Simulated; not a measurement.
# Charge state −1 of Te_H in AlH3 (R-3c)

One charge state (−1) of a substitutional impurity in AlH3 (R-3c), run in a cell of 64 host atoms with 1 H taken out and 1 Te put in.

Calculated with an electronic-structure code; plane-wave PAW DFT, r2SCAN; relaxation and single points of a defect supercell at fixed charge in a uniform background.

### Step 1. Starting point

The cell holds 64 atoms: 16 Al, 47 H and 1 Te. Its edges and angles: a = 9.361 Å, b = 9.361 Å, c = 9.361 Å, α = 56.5°, β = 56.5°, γ = 56.5°. It derives from AlH3 (space group R-3c). Nearest the centre at fractional (0.375, 0.561, 0.689): Te28 at 0.00 Å, Al25 at 1.71 Å, Al58 at 1.71 Å, H13 at 2.41 Å, H29 at 2.41 Å, H23 at 2.41 Å, H31 at 2.41 Å, H32 at 2.42 Å. The cell carries charge −1.

The host's dielectric constants go in as inputs: (5.03, 5.03, 5.22) for the electrons alone, (11.55, 11.55, 14.49) with the ions, computed on the host (DFPT, PBEsol, on the LDA cell), and a cell off the functional's own equilibrium shifts the ionic part.

The cell's shortest repeat is 8.9 Å.

### Step 2. Relaxing the atoms, r2SCAN

Random displacements of about 0.05 Å break the site symmetry at the start, so that the relaxation can reach a distorted minimum if there is one. Forces are taken at the zone centre alone. The cell holds 1 electron more than the neutral one, with a uniform background that keeps it neutral on the whole.

qm1.relax_smeared/input.yaml reads:

```yaml
crystal:
  lattice:
    - [4.43078852, 2.55811698, 7.83939977]
    - [-4.43078852, 2.55811698, 7.83939977]
    - [0.0, -5.11623385, 7.8393998]
  atoms:
    - { symbol: Al, position: [0.25, 0.25, 0.25] }
    - { symbol: Al, position: [0.0, 0.0, 0.0] }
    - { symbol: H, position: [0.18873475, 0.375, 0.06126525] }
    - { symbol: H, position: [0.375, 0.06126525, 0.18873475] }
    - { symbol: H, position: [0.43873475, 0.31126525, 0.125] }
    - { symbol: H, position: [0.125, 0.43873475, 0.31126525] }
    - { symbol: H, position: [0.31126525, 0.125, 0.43873475] }
    - { symbol: H, position: [0.06126525, 0.18873475, 0.375] }
    - { symbol: Al, position: [0.25, 0.25, 0.75] }
    - { symbol: Al, position: [0.0, 0.0, 0.5] }
    - { symbol: H, position: [0.18873475, 0.375, 0.56126525] }
    - { symbol: H, position: [0.375, 0.06126525, 0.68873475] }
    - { symbol: H, position: [0.43873475, 0.31126525, 0.625] }
    - { symbol: H, position: [0.125, 0.43873475, 0.81126525] }
    - { symbol: H, position: [0.31126525, 0.125, 0.93873475] }
    - { symbol: H, position: [0.06126525, 0.18873475, 0.875] }
    - { symbol: Al, position: [0.25, 0.75, 0.25] }
    - { symbol: Al, position: [0.0, 0.5, 0.0] }
    - { symbol: H, position: [0.18873475, 0.875, 0.06126525] }
    - { symbol: H, position: [0.375, 0.56126525, 0.18873475] }
    - { symbol: H, position: [0.43873475, 0.81126525, 0.125] }
    - { symbol: H, position: [0.125, 0.93873475, 0.31126525] }
    - { symbol: H, position: [0.31126525, 0.625, 0.43873475] }
    - { symbol: H, position: [0.06126525, 0.68873475, 0.375] }
    - { symbol: Al, position: [0.25, 0.75, 0.75] }
    - { symbol: Al, position: [0.0, 0.5, 0.5] }
    - { symbol: H, position: [0.18873475, 0.875, 0.56126525] }
    - { symbol: Te, position: [0.375, 0.56126525, 0.68873475] }
    - { symbol: H, position: [0.43873475, 0.81126525, 0.625] }
    - { symbol: H, position: [0.125, 0.93873475, 0.81126525] }
    - { symbol: H, position: [0.31126525, 0.625, 0.93873475] }
    - { symbol: H, position: [0.06126525, 0.68873475, 0.875] }
    - { symbol: Al, position: [0.75, 0.25, 0.25] }
    - { symbol: Al, position: [0.5, 0.0, 0.0] }
    - { symbol: H, position: [0.68873475, 0.375, 0.06126525] }
    - { symbol: H, position: [0.875, 0.06126525, 0.18873475] }
    - { symbol: H, position: [0.93873475, 0.31126525, 0.125] }
    - { symbol: H, position: [0.625, 0.43873475, 0.31126525] }
    - { symbol: H, position: [0.81126525, 0.125, 0.43873475] }
    - { symbol: H, position: [0.56126525, 0.18873475, 0.375] }
    - { symbol: Al, position: [0.75, 0.25, 0.75] }
    - { symbol: Al, position: [0.5, 0.0, 0.5] }
    - { symbol: H, position: [0.68873475, 0.375, 0.56126525] }
    - { symbol: H, position: [0.875, 0.06126525, 0.68873475] }
    - { symbol: H, position: [0.93873475, 0.31126525, 0.625] }
    - { symbol: H, position: [0.625, 0.43873475, 0.81126525] }
    - { symbol: H, position: [0.81126525, 0.125, 0.93873475] }
    - { symbol: H, position: [0.56126525, 0.18873475, 0.875] }
    - { symbol: Al, position: [0.75, 0.75, 0.25] }
    - { symbol: Al, position: [0.5, 0.5, 0.0] }
    - { symbol: H, position: [0.68873475, 0.875, 0.06126525] }
    - { symbol: H, position: [0.875, 0.56126525, 0.18873475] }
    - { symbol: H, position: [0.93873475, 0.81126525, 0.125] }
    - { symbol: H, position: [0.625, 0.93873475, 0.31126525] }
    - { symbol: H, position: [0.81126525, 0.625, 0.43873475] }
    - { symbol: H, position: [0.56126525, 0.68873475, 0.375] }
    - { symbol: Al, position: [0.75, 0.75, 0.75] }
    - { symbol: Al, position: [0.5, 0.5, 0.5] }
    - { symbol: H, position: [0.68873475, 0.875, 0.56126525] }
    - { symbol: H, position: [0.875, 0.56126525, 0.68873475] }
    - { symbol: H, position: [0.93873475, 0.81126525, 0.625] }
    - { symbol: H, position: [0.625, 0.93873475, 0.81126525] }
    - { symbol: H, position: [0.81126525, 0.625, 0.93873475] }
    - { symbol: H, position: [0.56126525, 0.68873475, 0.875] }
  host:
    repeats: [2, 2, 2]
    atoms:
      - { symbol: Al, position: [0.5, 0.5, 0.5] }
      - { symbol: Al, position: [0.0, 0.0, 0.0] }
      # ... 6 more atoms of the perfect host
total_charge: -1
basis:
  ecutwfc: 500
  xc_grid: 2
hamiltonian:
  xc: r2scan
  pseudopotentials: { kind: paw, paw: { folder: soft_1 } }
kpoints:
  mp_grid: { grid: [1, 1, 1] }
scf:
  occupations: { method: fermi_dirac, width: 0.01 }
  max_iter: 80
output:
  forces: true
  charged_corrections:
    epsilon: [5.03, 5.03, 5.22]
    static_epsilon: [11.55, 11.55, 14.49]
    defect_position: [0.375, 0.561265, 0.688735]
relax:
  f_tol: 0.01
  max_steps: 80
  random_displacement: { amplitude: 0.05, seed: 8024 }
checkpoint:
  write: "../qm1.relax_smeared.run"
  compress: false
  write_wavefunctions: true
  write_every: 100000
```

Started as:

```sh
$ dft run input.yaml --threads 4 --pin off --max-ram 7536MiB --backend cpu --events-out ev --progress --plain --runs-dir out
```

Numbers of over 12 decimals in the logs are rounded to 6 here.

The log of the run:

```text
[... repeated set-up lines and file paths are left out, and long positions are rounded to six places ...]
Engine: dft, aarch64-unknown-linux-gnu
Pseudopotentials: kind: paw
Pseudopotential: Al, paw, valence charge 3, recommended cutoff 500 eV (meta_gga), soft_1/Al.paw
Pseudopotential: H, paw, valence charge 1, recommended cutoff 500 eV (meta_gga), soft_1/H.paw
Pseudopotential: Te, paw, valence charge 16, recommended cutoff 500 eV (meta_gga), soft_1/Te.paw
Functional definition: r2SCAN
  parameter k0 = 0.174
  parameter k1 = 0.065
  parameter a1 = 4.9479
  exchange = r2scan_x(k0 = k0, k1 = k1, a1 = a1)
  correlation = r2scan_c
Crystal: 64 atoms, lattice volume = 533.133 Å³
Basis set: ecut = 500 eV, 13517 PW (Γ), exchange–correlation on 144×144×144 points (8 copies of the dense FFT grid, shifted against one another)
Bands: 120, of which v1, the nominal top of the filled ones, is band 56 counted from 1 (55 counted from 0)
Symmetry: 1 space group operations
k-points: 1
Non-local potential: Al, projectors of the file, l = 0: 2, l = 1: 2, l = 2: 1
Non-local potential: H, projectors of the file, l = 0: 2, l = 1: 1
Non-local potential: Te, projectors of the file, l = 0: 2, l = 1: 2, l = 2: 2, l = 3: 1
PAW form: soft (Blöchl's): semilocal exchange-correlation on the pseudo side does not see the compensation charge
PAW frozen core: Al, regenerated for the run's functional (the file was generated under x = pbe(κ = 0.804, μ = 0.219515), c = pbe(β = 0.066725))
PAW frozen core: Te, regenerated for the run's functional (the file was generated under x = pbe(κ = 0.804, μ = 0.219515), c = pbe(β = 0.066725))
PAW one-centre angular grid: Al, 302 points (default); XC on 160 Gauss nodes
PAW one-centre angular grid: H, 302 points (default); XC on 160 Gauss nodes
PAW one-centre angular grid: Te, 590 points (default); XC on 160 Gauss nodes
Initial density: superposition of atomic densities (chi_scale 0.1, normalization cell, long waves kept (reshape's long-wave potential 0.07 eV rms))
Initial wavefunctions: pseudopotential atomic-orbital guess
Functional: x = r2scan, c = r2scan; τ floored in thin density (d = 2e-4 eV/Å³)
SCF iter   1: F=—  HF=-16372.488639 eV  |F-HF|=—  |Δ(HF+E_count)|=         —  Δρ=9.12e-2  dr2=3.44e1  dr2_τ=4.75e-1  ethr=3.10e-3  ⟨swp⟩=6.0  Hψ=590  notcnv=0  defer=52
preconditioner: auto → Resta (q_TF=auto, 2.104 Å⁻¹)  ε∞=2.7  [insulator: Δε(μ)=0.966 eV  Ē_g=12.628 eV  σ=0.010 eV  W_gap=1.00  n_scr=70 (ndim 8)  ℏωp=16.2 eV  f_vac=0.000  D(μ)=0.00/eV (n_scr^D=0)  ε∞_Penn≈2.7]
SCF iter   2: F=—  HF=-16369.263385 eV  |F-HF|=—  |Δ(HF+E_count)|=    3.23e0  Δρ=4.77e-2  dr2=9.52e0  dr2_τ=1.87e-1  ethr=3.10e-3  ⟨swp⟩=2.0  Hψ=202  notcnv=0  defer=56
SCF iter   3: F=—  HF=-16368.376317 eV  |F-HF|=—  |Δ(HF+E_count)|=   8.87e-1  Δρ=5.35e-3  dr2=2.91e-1  dr2_τ=7.17e-3  ethr=3.10e-3  ⟨swp⟩=2.0  Hψ=197  notcnv=0  defer=56
SCF iter   4: F=—  HF=-16368.347605 eV  |F-HF|=—  |Δ(HF+E_count)|=   2.87e-2  Δρ=2.24e-3  dr2=1.34e-2  dr2_τ=1.37e-3  ethr=2.60e-4  ⟨swp⟩=3.0  Hψ=131  notcnv=0  defer=56
SCF iter   5: F=—  HF=-16368.359756 eV  |F-HF|=—  |Δ(HF+E_count)|=   1.22e-2  Δρ=2.91e-4  dr2=5.72e-4  dr2_τ=2.49e-5  ethr=1.20e-5  ⟨swp⟩=3.0  Hψ=198  notcnv=0  defer=56
SCF iter   6: F=—  HF=-16368.360059 eV  |F-HF|=—  |Δ(HF+E_count)|=   3.03e-4  Δρ=6.91e-5  dr2=3.20e-5  dr2_τ=8.38e-7  ethr=5.11e-7  ⟨swp⟩=2.0  Hψ=120  notcnv=0  defer=56
SCF iter   7: F=—  HF=-16368.360066 eV  |F-HF|=—  |Δ(HF+E_count)|=   7.07e-6  Δρ=2.07e-5  dr2=3.30e-6  dr2_τ=1.56e-7  ethr=2.23e-9  ⟨swp⟩=6.0  Hψ=346  notcnv=0
SCF iter   8: F=-16368.360066 eV  HF=-16368.360066 eV  |F-HF|=3.04e-8  |Δ(HF+E_count)|=   4.31e-8  Δρ=4.32e-6  dr2=1.17e-7  dr2_τ=4.25e-9  ethr=2.23e-9  ⟨swp⟩=5.0  Hψ=295  notcnv=0
SCF 1 converged in 8 iterations: F = -16368.360066 eV  dr2 = 1.17e-7
  greatest PAW one-centre occupation: 1.002 electrons in one spin orbital (limit 2), on the Te atom at site 27 (counted from 0), in its partial waves of l = 2
relax step   1: F+E_penalty+E_count = -16368.36006581 eV  Δ(F+E_penalty+E_count) = +0.000e0 eV  max|allowed force component| = 2.914e1 eV/Å  Δτ_max = 0.0000 Å  (8 SCF iters, dr2 threshold 2.50e-6 eV, accepted)
[... the SCF cycles and remarks between the steps are left out from here to the last step ...]
relax step   2: F+E_penalty+E_count = -16379.39463956 eV  Δ(F+E_penalty+E_count) = -1.103e1 eV  max|allowed force component| = 9.800e0 eV/Å  Δτ_max = 0.1950 Å  (5 SCF iters, dr2 threshold 1.00e-4 eV, accepted)
relax step   3: F+E_penalty+E_count = -16383.29143834 eV  Δ(F+E_penalty+E_count) = -3.897e0 eV  max|allowed force component| = 4.029e0 eV/Å  Δτ_max = 0.1948 Å  (6 SCF iters, dr2 threshold 1.00e-4 eV, accepted)
relax step   4: F+E_penalty+E_count = -16385.50689879 eV  Δ(F+E_penalty+E_count) = -2.215e0 eV  max|allowed force component| = 1.513e0 eV/Å  Δτ_max = 0.1942 Å  (6 SCF iters, dr2 threshold 1.00e-4 eV, accepted)
relax step   5: F+E_penalty+E_count = -16386.33358878 eV  Δ(F+E_penalty+E_count) = -8.267e-1 eV  max|allowed force component| = 2.539e-1 eV/Å  Δτ_max = 0.1931 Å  (5 SCF iters, dr2 threshold 1.00e-4 eV, accepted)
relax step   6: F+E_penalty+E_count = -16386.42160089 eV  Δ(F+E_penalty+E_count) = -8.801e-2 eV  max|allowed force component| = 1.869e-1 eV/Å  Δτ_max = 0.0816 Å  (5 SCF iters, dr2 threshold 4.03e-6 eV, accepted)
relax step   7: F+E_penalty+E_count = -16386.16713272 eV  Δ(F+E_penalty+E_count) = +2.545e-1 eV  max|allowed force component| = 5.632e-1 eV/Å  Δτ_max = 0.2000 Å  (6 SCF iters, dr2 threshold 2.18e-6 eV, rejected (line search))
relax step   8: F+E_penalty+E_count = -16386.46199773 eV  Δ(F+E_penalty+E_count) = -4.040e-2 eV  max|allowed force component| = 1.564e-1 eV/Å  Δτ_max = 0.0723 Å  (7 SCF iters, accepted)
relax step   9: F+E_penalty+E_count = -16386.46643100 eV  Δ(F+E_penalty+E_count) = -4.433e-3 eV  max|allowed force component| = 1.164e-1 eV/Å  Δτ_max = 0.0625 Å  (5 SCF iters, dr2 threshold 1.32e-5 eV, accepted)
relax step  10: F+E_penalty+E_count = -16386.47456823 eV  Δ(F+E_penalty+E_count) = -8.137e-3 eV  max|allowed force component| = 1.058e-1 eV/Å  Δτ_max = 0.0320 Å  (5 SCF iters, dr2 threshold 7.50e-6 eV, accepted)
relax step  11: F+E_penalty+E_count = -16386.47533828 eV  Δ(F+E_penalty+E_count) = -7.701e-4 eV  max|allowed force component| = 4.573e-2 eV/Å  Δτ_max = 0.0163 Å  (4 SCF iters, dr2 threshold 6.20e-6 eV, accepted)
relax step  12: F+E_penalty+E_count = -16386.47534044 eV  Δ(F+E_penalty+E_count) = -2.162e-6 eV  max|allowed force component| = 2.057e-2 eV/Å  Δτ_max = 0.0114 Å  (5 SCF iters, dr2 threshold 3.91e-7 eV, accepted)
SCF iter   1: F=—  HF=-16386.475945 eV  |F-HF|=—  |Δ(HF+E_count)|=         —  Δρ=6.73e-4  dr2=1.62e-3  dr2_τ=2.16e-4  ethr=1.33e-5  ⟨swp⟩=5.0  Hψ=264  notcnv=0  defer=55
SCF iter   2: F=—  HF=-16386.475849 eV  |F-HF|=—  |Δ(HF+E_count)|=   9.58e-5  Δρ=3.64e-4  dr2=4.56e-4  dr2_τ=6.33e-6  ethr=1.45e-6  ⟨swp⟩=1.0  Hψ=138  notcnv=0  defer=55
SCF iter   3: F=—  HF=-16386.475823 eV  |F-HF|=—  |Δ(HF+E_count)|=   2.62e-5  Δρ=2.56e-5  dr2=5.21e-6  dr2_τ=1.98e-7  ethr=4.07e-7  ⟨swp⟩=2.0  Hψ=121  notcnv=0  defer=55
SCF iter   4: F=—  HF=-16386.475942 eV  |F-HF|=—  |Δ(HF+E_count)|=   1.19e-4  Δρ=7.90e-6  dr2=2.68e-7  dr2_τ=7.59e-9  ethr=4.65e-9  ⟨swp⟩=2.0  Hψ=121  notcnv=0  defer=55
SCF iter   5: F=-16386.475942 eV  HF=-16386.475942 eV  |F-HF|=7.84e-9  |Δ(HF+E_count)|=   2.76e-7  Δρ=2.03e-6  dr2=2.39e-8  dr2_τ=6.92e-10  ethr=8.93e-11  ⟨swp⟩=5.0  Hψ=290  notcnv=0
SCF 13 converged in 5 iterations: F = -16386.475942 eV  dr2 = 2.39e-8
relax step  13: F+E_penalty+E_count = -16386.47594187 eV  Δ(F+E_penalty+E_count) = -6.014e-4 eV  max|allowed force component| = 5.780e-3 eV/Å  Δτ_max = 0.0079 Å  (5 SCF iters, accepted)
NSCF: frozen V_eff on 1 k-points
the band table was solved once a step of the walk had ended and its energy, with any forces and stress, was formed, with the checks that follow a solve (779 applications of the Hamiltonian). They found nothing against the state; [...]
iter 1 solved again at ethr=2.14e-11 eV; its pass at ethr=3.10e-3 eV (dr2=2.39e-8 eV) is discarded
SCF iter   1: F=—  HF=-16386.475942 eV  |F-HF|=—  |Δ(HF+E_count)|=         —  Δρ=2.03e-6  dr2=2.39e-8  dr2_τ=6.92e-10  ethr=2.14e-11  ⟨swp⟩=1.0  Hψ=333  notcnv=0
SCF iter   2: F=-16386.475942 eV  HF=-16386.475942 eV  |F-HF|=6.83e-9  |Δ(HF+E_count)|=   8.55e-9  Δρ=1.15e-6  dr2=5.78e-9  dr2_τ=1.50e-10  ethr=2.14e-11  ⟨swp⟩=4.0  Hψ=239  notcnv=0
SCF 14 converged in 2 iterations: F = -16386.475942 eV  dr2 = 5.78e-9
NSCF: frozen V_eff on 1 k-points
the band table was solved once a step of the walk had ended and its energy, with any forces and stress, was formed, with the checks that follow a solve (490 applications of the Hamiltonian). They found nothing against the state; [...]
SCF converged after 2 iterations
Free energy (F): -16386.475942 eV
Harris-Foulkes:  -16386.475942 eV  (|F-HF|=6.83e-9)
Internal energy: -16386.475942 eV  (E = F + TS)
E sigma→0 (E₀):  -16386.475942 eV
Fermi energy:    4.158118 eV
--- Per-component energies (eV) ---
  E_band       = -490.891051
  E_kinetic    = 1249.848563
  E_local      = -3176.072154  (includes V_loc(G=0)·N_el)
  E_nonlocal   = 238.235624
  E_hartree    = 1445.177235
  E_xc         = -1128.566449
  E_vxc        = -1240.310340  (∫ρ·V_xc dr)
  E_paw        = -12326.654874  (= ΣΔE_a)
  E_vpaw       = -506.051809  (= ΣTr[D̂ρ^β])
  E_aug_tail   = -0.003996  (compensation charges beyond the density's cutoff)
  E_vtau       = 53.109075  (kinetic-family band-sum trace: ∫τ·v_τ [+ j·A + Jᵃ·Aᵃ] dr)
  E_ewald      = -2687.763036
  E_core_change = -0.676856  (= ΣΔE_core)
  E_smearing   = -0.000000  (= −TS)
  E_closure    = 0.000000  (closes the sum)
  E_deformation_potential = -11.060126  (in the stress; not in F)
  Σ components = -16386.475942   (vs F -16386.475942, Δ=0.00e0)
--- Forces (eV/Å), atoms counted from 1 ---
  atom   1  Al    -0.00197745    -0.00015465    -0.00025584
  atom   2  Al    -0.00343697    -0.00038803     0.00232365
  [... 10 atoms left out ...]
  atom  13  H      0.00072726     0.00180814    -0.00124284
  [... 9 atoms left out ...]
  atom  23  H     -0.00193194     0.00023651    -0.00003828
  [... 1 atom left out ...]
  atom  25  Al     0.00191322     0.00578100    -0.00346137
  [... 1 atom left out ...]
  atom  27  H      0.00136132    -0.00201029     0.00144511
  atom  28  Te    -0.00419399    -0.00400134     0.00021472
  atom  29  H     -0.00267188    -0.00011057     0.00144113
  [... 1 atom left out ...]
  atom  31  H     -0.00201539    -0.00132762     0.00132074
  atom  32  H      0.00097388    -0.00207017     0.00064182
  [... 10 atoms left out ...]
  atom  43  H      0.00284603     0.00082805    -0.00222029
  [... 14 atoms left out ...]
  atom  58  Al    -0.00209933     0.00389459    -0.00015404
  [... 6 atoms left out ...]
  max |Σ_I F_I| component: 3.99e-5 eV/Å
--- Charged-cell corrections in eV (Makov–Payne, q = -1.000 e, ε = [11.550, 11.550, 14.490]) ---
  F (periodic)     = -16386.475942  (uncorrected; the corrections below are reported, never added to it)
  E_corr1          = +0.205846  (monopole, q²α_M/2ε̄L, of the cell on which ε is isotropic)
  F Makov-Payne    = -16386.270096  (F + E_corr1; no measured alignment; for a localised charge, not one spread in a band: unchecked)
  no potential alignment in this run, which stands beside a crystal: run the host's input off dft write-host-input, and read the two finished runs by dft place-levels (neither reads a slab, a wire or a sheet, whose cell leaves a vacuum)
--- Band table (eV) ---
  k-point 0: bands = ["-33.1151", "-33.1051", "-33.0947", "-33.0300", [... 112 left out ...] "13.7251", "13.7739", "13.9128", "14.2028"]
--- Relaxed structure (13 steps of the walk, 12 accepted, 0 SCFs on fresh bases) ---
  F+E_penalty+E_count = -16386.47594187 eV   max|allowed force component| = 5.780e-3 eV/Å
  atoms:
    - { symbol: Al, position: [0.244977, 0.251911, 0.256748] }
    - { symbol: Al, position: [-0.012243, 0.007930, 0.011304] }
    [... 10 atoms left out ...]
    - { symbol: H, position: [0.449390, 0.290481, 0.583296] }
    [... 9 atoms left out ...]
    - { symbol: H, position: [0.320576, 0.619406, 0.427001] }
    [... 1 atom left out ...]
    - { symbol: Al, position: [0.215988, 0.796121, 0.765503] }
    [... 1 atom left out ...]
    - { symbol: H, position: [0.181801, 0.885511, 0.566666] }
    - { symbol: Te, position: [0.375130, 0.483647, 0.766813] }
    - { symbol: H, position: [0.430589, 0.823060, 0.630540] }
    [... 1 atom left out ...]
    - { symbol: H, position: [0.301909, 0.666883, 0.959489] }
    - { symbol: H, position: [0.016515, 0.731370, 0.901615] }
    [... 10 atoms left out ...]
    - { symbol: H, position: [0.733932, 0.348469, 0.519904] }
    [... 14 atoms left out ...]
    - { symbol: Al, position: [0.534670, 0.484461, 0.454474] }
    [... 6 atoms left out ...]
```

The job ended after 48 s (4 threads of Arm Neoverse V2, shared host; peak memory 0.83 GiB).

Step by step:

```tsv
step	energy less that of the first step (eV)	largest force component (eV/Å)
1	0.0000	29.1412
2	-11.0346	9.8005
3	-14.9314	4.0292
4	-17.1468	1.5129
5	-17.9735	0.2539
6	-18.0615	0.1869
7	-17.8071	0.5632
8	-18.1019	0.1564
9	-18.1064	0.1164
10	-18.1145	0.1058
11	-18.1153	0.0457
12	-18.1153	0.0206
13	-18.1159	0.0058
```

Relaxation step 7 was tried and not accepted.

The atoms that moved most (Å, from the sites as typed, ahead of the random displacement, the mean shift of all atoms taken out):

```tsv
atom	dx	dy	dz	length
Te28	0.343	-0.601	-0.001	0.692
H31	-0.228	-0.026	0.412	0.472
H13	0.138	0.184	-0.412	0.472
H32	-0.388	-0.145	0.187	0.455
H43	0.317	0.256	-0.183	0.446
Al25	-0.356	-0.052	0.211	0.417
Al58	0.221	0.278	-0.212	0.414
H14	-0.067	-0.105	-0.348	0.370
```

The largest force component ends at 0.0058 eV/Å, within the tolerance of 0.01 eV/Å. The energy fell by 18.12 eV, counted from the randomly displaced start.

Neighbours of Te28 at the end:

```tsv
atom	distance (Å)
Al25	2.438
Al58	2.439
H48	2.570
H3	2.571
H31	2.724
H13	2.725
H46	2.729
H14	2.729
```

[end of part 1 of 2]

[Logs are printed without paths, hosts, clocks, repeated set-up lines and the standing remarks that a program may print on its own settings, such as how far it seeks lower states.]

[Hosts, paths, dates, database ids (printed as entryN), source tags and the programs' standing remarks are cut or masked in the printed files.]

[A defect's name tells the site on which it was built; relaxed atoms can leave that site.]

[For some hosts the program warned that the k-mesh of the response run may be too coarse for force constants and the static dielectric constant; such warnings are not shown here.]
